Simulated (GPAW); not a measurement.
## Optical spectrum of KBr, level by level

Aim: to see which settings the spectrum of KBr depends on, and what each costs.

Program: GPAW 26.7.0. Level of theory: DFT, LDA, plane-wave PAW (GPAW data sets), scalar-relativistic, RPA, optical limit. Results are calculated unless marked as measured.

Report form: the programs' logs are mostly left out.

## 1. Starting point

The structure is cubic, space group Fm-3m (No. 225). Conventional cell: a = 6.600 Å, b = 6.600 Å, c = 6.600 Å, α = 90.00°, β = 90.00°, γ = 90.00°. Br has 6 K at 3.30 Å nearest. Nearest to K lie 6 Br at 3.30 Å. Farther neighbours and most contacts between anions are not listed.

Structure file:

```
Br K
1.0
     0.00000    3.30000    3.30000
     3.30000    0.00000    3.30000
     3.30000    3.30000    0.00000
Br K
1 1
Direct
  0.50000 0.50000 0.50000
  0.00000 0.00000 0.00000
```

## 2. Ground state

The self-consistent density comes first; it also tells whether there is a gap, which decides the occupations and the need for a Drude term.

This step: DFT, LDA, plane-wave PAW (GPAW data sets), scalar-relativistic, ground state (GPAW 26.7.0).

Input file gs.py:

```python
from ase import Atoms
from ase.dft.bandgap import bandgap
from gpaw import GPAW, PW, FermiDirac

atoms = Atoms(['Br', 'K'],
              cell=[[0.000000000000, 3.300000000000, 3.300000000000],
                    [3.300000000000, 0.000000000000, 3.300000000000],
                    [3.300000000000, 3.300000000000, 0.000000000000]],
              scaled_positions=[[0.500000000000, 0.500000000000, 0.500000000000],
                                [0.000000000000, 0.000000000000, 0.000000000000]],
              pbc=[True, True, True])
atoms.calc = GPAW(mode=PW(450), xc='LDA', kpts={'size': (6, 6, 6), 'gamma': True},
                  occupations=FermiDirac(0.05), maxiter=150, txt='gs.txt')
print('energy (eV)', atoms.get_potential_energy())
print('Fermi level (eV)', atoms.calc.get_fermi_level())
print('valence electrons', atoms.calc.get_number_of_electrons())
print('gap (eV)', bandgap(atoms.calc, output=None)[0])
print('direct gap (eV)', bandgap(atoms.calc, direct=True, output=None)[0])
atoms.calc.write('gs.gpw')
```

Command:

```bash
$ OMP_NUM_THREADS=1 python gs.py
```

Elapsed: 6.6 s, on 1 thread of Arm Neoverse V1, shared host; peak memory 0.13 GiB.

Numbers from this step:

```
energy                 : -6.981 eV
Fermi energy           : 1.256 eV
gap on the k-mesh      : 4.037 eV
direct gap on the mesh : 4.037 eV
electrons              : 16
```

There is a gap, 4.04 eV on this mesh (points off the mesh can give less), so no carriers' term is needed.

## 3. Bands for the response

The response needs many more empty bands than the density does.

This step: DFT, LDA, plane-wave PAW (GPAW data sets), scalar-relativistic, bands at fixed density (GPAW 26.7.0).

Input file nscf.py:

```python
from ase.dft.bandgap import bandgap
from gpaw import GPAW, FermiDirac

calc = GPAW('gs.gpw').fixed_density(kpts={'size': (16, 16, 16), 'gamma': True}, nbands=49, convergence={'bands': 43},
                                    occupations=FermiDirac(0.001), txt='nscf.txt')
print('gap (eV)', bandgap(calc, output=None)[0])
print('direct gap (eV)', bandgap(calc, direct=True, output=None)[0])
print('top band over the Fermi level (eV)', min(calc.get_eigenvalues(kpt=k)[42] for k in range(len(calc.get_ibz_k_points()))) - calc.get_fermi_level())
calc.write('full.gpw', mode='all')
```

Command:

```bash
$ OMP_NUM_THREADS=1 python nscf.py
```

Run time: 5.2 min. Hardware: 1 thread; peak memory 0.36 GiB.

## 4. Dielectric function, RPA

Local fields let the induced charge screen the field inside the cell, which as a rule lowers ε, most along directions where the density is uneven.

This step: DFT, LDA, plane-wave PAW (GPAW data sets), scalar-relativistic, RPA, optical limit (GPAW 26.7.0).

Input file df.py:

```python
from gpaw.response.df import DielectricFunction

df = DielectricFunction('full.gpw', frequencies={'type': 'nonlinear', 'domega0': 0.03, 'omega2': 8},
                        ecut=50,
                        eta=0.1,
                        nbands=43,
                        txt='df.txt')
for direction in ['x']:
    df.get_dielectric_function(xc='RPA', direction=direction, filename=f'df_{direction}.csv')
```

Command:

```bash
$ OMP_NUM_THREADS=1 python df.py
```

The job ended after 38 s (1 thread; peak memory 0.3 GiB).

Read-outs, printed or worked out from the files:

| Quantity | Value |
| --- | --- |
| electronic dielectric constant ε∞, mean over x, y and z (by symmetry where fewer were run) | 2.473 |
| main peak of Im epsilon, first axis | 6.987 eV |

The Im ε, E ∥ x has structure finer than the step of the table below, so its rows give means over 0.5 eV, whole bins alone (the curve runs from 0 to 19.9 eV). Peaks (eV: height): 6.99: 3.16, 9.68: 2.56, 16.23: 1.31.

Values under the direct gap are tails of Lorentzian lines. The Im ε, E ∥ x by photon energy; means over each step:

```csv
photon energy (eV),"Im ε, E ∥ x"
0.5,0.00227
1.0,0.00471
1.5,0.00754
2.0,0.0111
2.5,0.0161
3.0,0.0241
3.5,0.0416
4.0,0.174
4.5,0.513
5.0,0.736
5.5,0.934
6.0,1.46
6.5,2.46
7.0,3.04
7.5,2.20
8.0,1.52
8.5,1.32
9.0,2.03
9.5,2.46
10.0,2.44
10.5,2.17
11.0,1.44
11.5,0.956
12.0,0.903
12.5,0.770
13.0,0.432
13.5,0.197
14.0,0.216
14.5,0.411
15.0,0.673
15.5,0.834
16.0,1.02
16.5,0.981
17.0,0.639
17.5,0.600
18.0,0.693
18.5,0.828
19.0,0.843
19.5,0.668
```

## 5. Tetrahedron sum

Tetrahedron integration interpolates energies linearly between mesh points.

Edit df.py of step 4 so:

```diff
@@ -6,2 +6,3 @@
                         nbands=43,
+                        integrationmode='tetrahedron integration',
                         txt='df.txt')
```

Command:

```bash
$ OMP_NUM_THREADS=1 python df.py
```

It took 44 s on 1 thread; peak memory 0.3 GiB.

This step gave:

```
electronic dielectric constant ε∞, mean over x, y and z (by symmetry where fewer were run) : 2.469
main peak of Im epsilon, first axis                                                        : 6.985 eV
```

The tetrahedron sum gives smoother curves; where it departs from the point sum, at least one of the two isn't converged on this mesh.

The Im ε has structure finer than the step of the table below, so its rows give means over 1 eV, whole bins alone (the curve runs from 0 to 19.9 eV). Peaks (eV: height): base run 7.0: 3.16, 9.7: 2.56, 16.2: 1.31; tetrahedron sum 7.0: 3.17, 9.8: 2.57, 16.2: 1.26.

The runs together. Table of Im ε by photon energy; means over each step:

```csv
photon energy (eV),base run,tetrahedron sum
1,0.00475,0.00471
2,0.0113,0.0111
3,0.0251,0.0244
4,0.213,0.191
5,0.722,0.724
6,1.52,1.50
7,2.83,2.86
8,1.56,1.55
9,1.97,1.95
10,2.42,2.43
11,1.48,1.50
12,0.905,0.901
13,0.435,0.437
14,0.246,0.243
15,0.655,0.651
16,0.997,0.995
17,0.677,0.670
18,0.699,0.701
19,0.811,0.805
```

ε∞ stays at 2.47 and the main peak hardly moves (6.987 to 6.985 eV), at about the same cost with the bands' step included (this step alone took 44 s, against 38 s).

## 6. Scissors of 1.5 eV

A scissors shift moves all empty bands up rigidly, as a cheap stand-in for the quasiparticle correction.

Edit df.py of step 5 so:

```diff
@@ -6,3 +6,3 @@
                         nbands=43,
-                        integrationmode='tetrahedron integration',
+                        eshift=1.5,
                         txt='df.txt')
```

Command:

```bash
$ OMP_NUM_THREADS=1 python df.py
```

Wall time 39 s (1 thread); peak memory 0.3 GiB.

Read-outs, printed or worked out from the files:

* electronic dielectric constant ε∞, mean over x, y and z (by symmetry where fewer were run): 2.278
* main peak of Im epsilon, first axis: 8.492 eV
* centre of weight of the strongest loss peak in the window: 13.84 eV

The Im ε has structure finer than the step of the table below, so its rows give means over 0.5 eV, whole bins alone (the curve runs from 0 to 19.9 eV). Peaks (eV: height): base run 6.99: 3.16, 9.68: 2.56, 16.23: 1.31; scissors of 1.5 eV 8.52: 3.18, 11.18: 2.59, 17.72: 1.31.

The runs together. Table of Im ε by photon energy; means over each step:

```csv
photon energy (eV),base run,scissors of 1.5 eV
0.5,0.00227,0.00126
1.0,0.00471,0.00258
1.5,0.00754,0.00401
2.0,0.0111,0.00564
2.5,0.0161,0.00759
3.0,0.0241,0.0100
3.5,0.0416,0.0133
4.0,0.174,0.0180
4.5,0.513,0.0258
5.0,0.736,0.0434
5.5,0.934,0.176
6.0,1.46,0.516
6.5,2.46,0.739
7.0,3.04,0.939
7.5,2.20,1.47
8.0,1.52,2.48
8.5,1.32,3.06
9.0,2.03,2.22
9.5,2.46,1.54
10.0,2.44,1.33
10.5,2.17,2.04
11.0,1.44,2.48
11.5,0.956,2.47
12.0,0.903,2.21
12.5,0.770,1.47
13.0,0.432,0.975
13.5,0.197,0.920
14.0,0.216,0.785
14.5,0.411,0.442
15.0,0.673,0.202
15.5,0.834,0.220
16.0,1.02,0.417
16.5,0.981,0.680
17.0,0.639,0.846
17.5,0.600,1.04
18.0,0.693,1.01
18.5,0.828,0.658
19.0,0.843,0.611
19.5,0.668,0.704
```

ε∞ goes from 2.47 to 2.28 and the main peak goes from 6.99 to 8.49 eV, at about the same cost with the bands' step included (this step alone took 39 s, against 38 s).

## 7. Another setting tried

In this try the input is made faulty on purpose, to show what that does.

This step: DFT, LDA, plane-wave PAW (GPAW data sets), scalar-relativistic, linear-response TDDFT with the alda2 kernel, optical limit (GPAW 26.7.0).

Input file df.py:

```python
from gpaw.response.df import DielectricFunction

df = DielectricFunction('full.gpw', frequencies={'type': 'nonlinear', 'domega0': 0.03, 'omega2': 8},
                        ecut=50,
                        eta=0.1,
                        nbands=43,
                        txt='df.txt')
for direction in ['x']:
    df.get_dielectric_function(xc='ALDA2', direction=direction, filename=f'df_{direction}.csv')
```

Command:

```bash
$ OMP_NUM_THREADS=1 python df.py
```

Wall time 39 s (1 thread); peak memory 0.3 GiB.

The run ended with an error.

The fault put into the input: a kernel that the program lacks.

The cure is a kernel that the program knows, such as RPA or ALDA.

## 8. ALDA kernel

ALDA on top of RPA lets exchange and correlation respond too.

This step: DFT, LDA, plane-wave PAW (GPAW data sets), scalar-relativistic, linear-response TDDFT with the ALDA kernel, optical limit (GPAW 26.7.0).

Edit df.py of step 7 so:

```diff
@@ -8,2 +8,2 @@
 for direction in ['x']:
-    df.get_dielectric_function(xc='ALDA2', direction=direction, filename=f'df_{direction}.csv')
+    df.get_dielectric_function(xc='ALDA', direction=direction, filename=f'df_{direction}.csv')
```

Command:

```bash
$ OMP_NUM_THREADS=1 python df.py
```

It took 41 s on 1 thread; peak memory 0.61 GiB.

Read-outs, printed or worked out from the files:

```
electronic dielectric constant ε∞, mean over x, y and z (by symmetry where fewer were run) : 2.688
main peak of Im epsilon, first axis                                                        : 6.567 eV
centre of weight of the strongest loss peak in the window                                  : 11.93 eV
```

The Im ε has structure finer than the step of the table below, so its rows give means over 0.5 eV, whole bins alone (the curve runs from 0 to 19.9 eV). Peaks (eV: height): base run 6.99: 3.16, 9.68: 2.56, 16.23: 1.31; ALDA kernel 6.55: 3.91, 9.22: 3.26, 15.15: 1.22, 18.50: 0.961.

The runs together. Im ε against photon energy; means over each step:

```csv
photon energy (eV),base run,ALDA kernel
0.5,0.00227,0.00283
1.0,0.00471,0.00590
1.5,0.00754,0.00948
2.0,0.0111,0.0140
2.5,0.0161,0.0205
3.0,0.0241,0.0310
3.5,0.0416,0.0545
4.0,0.174,0.230
4.5,0.513,0.700
5.0,0.736,1.04
5.5,0.934,1.38
6.0,1.46,2.24
6.5,2.46,3.50
7.0,3.04,3.23
7.5,2.20,2.01
8.0,1.52,1.42
8.5,1.32,1.53
9.0,2.03,2.75
9.5,2.46,3.11
10.0,2.44,2.67
10.5,2.17,1.96
11.0,1.44,1.03
11.5,0.956,0.777
12.0,0.903,0.837
12.5,0.770,0.700
13.0,0.432,0.417
13.5,0.197,0.207
14.0,0.216,0.301
14.5,0.411,0.666
15.0,0.673,1.05
15.5,0.834,1.13
16.0,1.02,1.15
16.5,0.981,0.672
17.0,0.639,0.509
17.5,0.600,0.598
18.0,0.693,0.785
18.5,0.828,0.922
19.0,0.843,0.825
19.5,0.668,0.654
```

ε∞ goes from 2.47 to 2.69 and the main peak goes from 6.99 to 6.57 eV, at about the same cost with the bands' step included (this step alone took 41 s, against 38 s).

## 9. Broadening, 0.5 eV

The broadening is typed; it stands in for lifetimes and for the finite mesh, and it sets peak heights.

This step: DFT, LDA, plane-wave PAW (GPAW data sets), scalar-relativistic, RPA, optical limit (GPAW 26.7.0).

Input file df.py:

```python
from gpaw.response.df import DielectricFunction

df = DielectricFunction('full.gpw', frequencies={'type': 'nonlinear', 'domega0': 0.03, 'omega2': 8},
                        ecut=50,
                        eta=0.5,
                        nbands=43,
                        txt='df.txt')
for direction in ['x']:
    df.get_dielectric_function(xc='RPA', direction=direction, filename=f'df_{direction}.csv')
```

Command:

```bash
$ OMP_NUM_THREADS=1 python df.py
```

Wall time 38 s (1 thread); peak memory 0.3 GiB.

Read-outs, printed or worked out from the files:

| Quantity | Value |
| --- | --- |
| electronic dielectric constant ε∞, mean over x, y and z (by symmetry where fewer were run) | 2.467 |
| main peak of Im epsilon, first axis | 6.976 eV |

The Im ε has structure finer than the step of the table below, so its rows give means over 1 eV, whole bins alone (the curve runs from 0 to 19.9 eV). Peaks (eV: height): base run 7.0: 3.16, 9.7: 2.56, 16.2: 1.31; broadening, 0.5 eV 7.0: 2.25, 9.8: 2.08, 16.2: 0.884.

The runs together. Table of Im ε by photon energy; means over each step:

```csv
photon energy (eV),base run,"broadening, 0.5 eV"
1,0.00475,0.0235
2,0.0113,0.0553
3,0.0251,0.118
4,0.213,0.336
5,0.722,0.778
6,1.52,1.47
7,2.83,2.16
8,1.56,1.70
9,1.97,1.83
10,2.42,2.01
11,1.48,1.44
12,0.905,0.927
13,0.435,0.570
14,0.246,0.427
15,0.655,0.650
16,0.997,0.846
17,0.677,0.725
18,0.699,0.701
19,0.811,0.726
```

ε∞ stays at 2.47 and the main peak hardly moves (6.987 to 6.976 eV), at about the same cost with the bands' step included (this step alone took 38 s, against 38 s).

## 10. Runs side by side

Missteps, static runs and runs along another axis are left out of this table.

Times include the step that made the bands; memory is that of the last step alone.

Times are for 1 thread of Arm Neoverse V1, shared host. Results by setting:

```csv
no.,run,"electronic dielectric constant ε∞, mean over x, y and z (by symmetry where fewer were run)","main peak of Im epsilon, first axis (eV)",time,memory (GiB)
1,"dielectric function, RPA",2.473,6.987,5.9 min,0.3
2,tetrahedron sum,2.469,6.985,6 min,0.3
3,scissors of 1.5 eV,2.278,8.492,5.9 min,0.3
4,ALDA kernel,2.688,6.567,5.9 min,0.61
5,"broadening, 0.5 eV",2.467,6.976,5.9 min,0.3
```

## 11. Outcome

| Item | Value |
| --- | --- |
| electronic dielectric constant ε∞, mean over x, y and z (by symmetry where fewer were run) (RPA) | 2.47 |
| main peak of Im epsilon, first axis | 6.99 eV |

In words: ε∞, missteps apart, moves most in “ALDA kernel” (+9 %) and “scissors of 1.5 eV” (-8 %). It changes by under 1 % in “broadening, 0.5 eV” and “tetrahedron sum”. On the mesh the gap is 4.04 eV and the least direct gap 4.04 eV. Across the runs of step 10 the electronic dielectric constant ε∞, mean over x, y and z (by symmetry where fewer were run) runs from 2.28 (scissors of 1.5 eV) to 2.69 (ALDA kernel). In the base spectrum excitons and phonon-assisted transitions are missing; LDA gaps are as a rule too small, which pulls the onset down and ε∞ up. The sum runs over mesh points, so small or evenly spaced maxima can still be ripples of the mesh.

[Machine, clock and banner lines and Python warnings are left out of the logs.]

[Logs are printed without paths, hosts, clocks, repeated set-up lines and the standing remarks that a program may print on its own settings, such as how far it seeks lower states.]

[Hosts, paths, dates, database ids (printed as entryN), source tags and the programs' standing remarks are cut or masked in the printed files.]
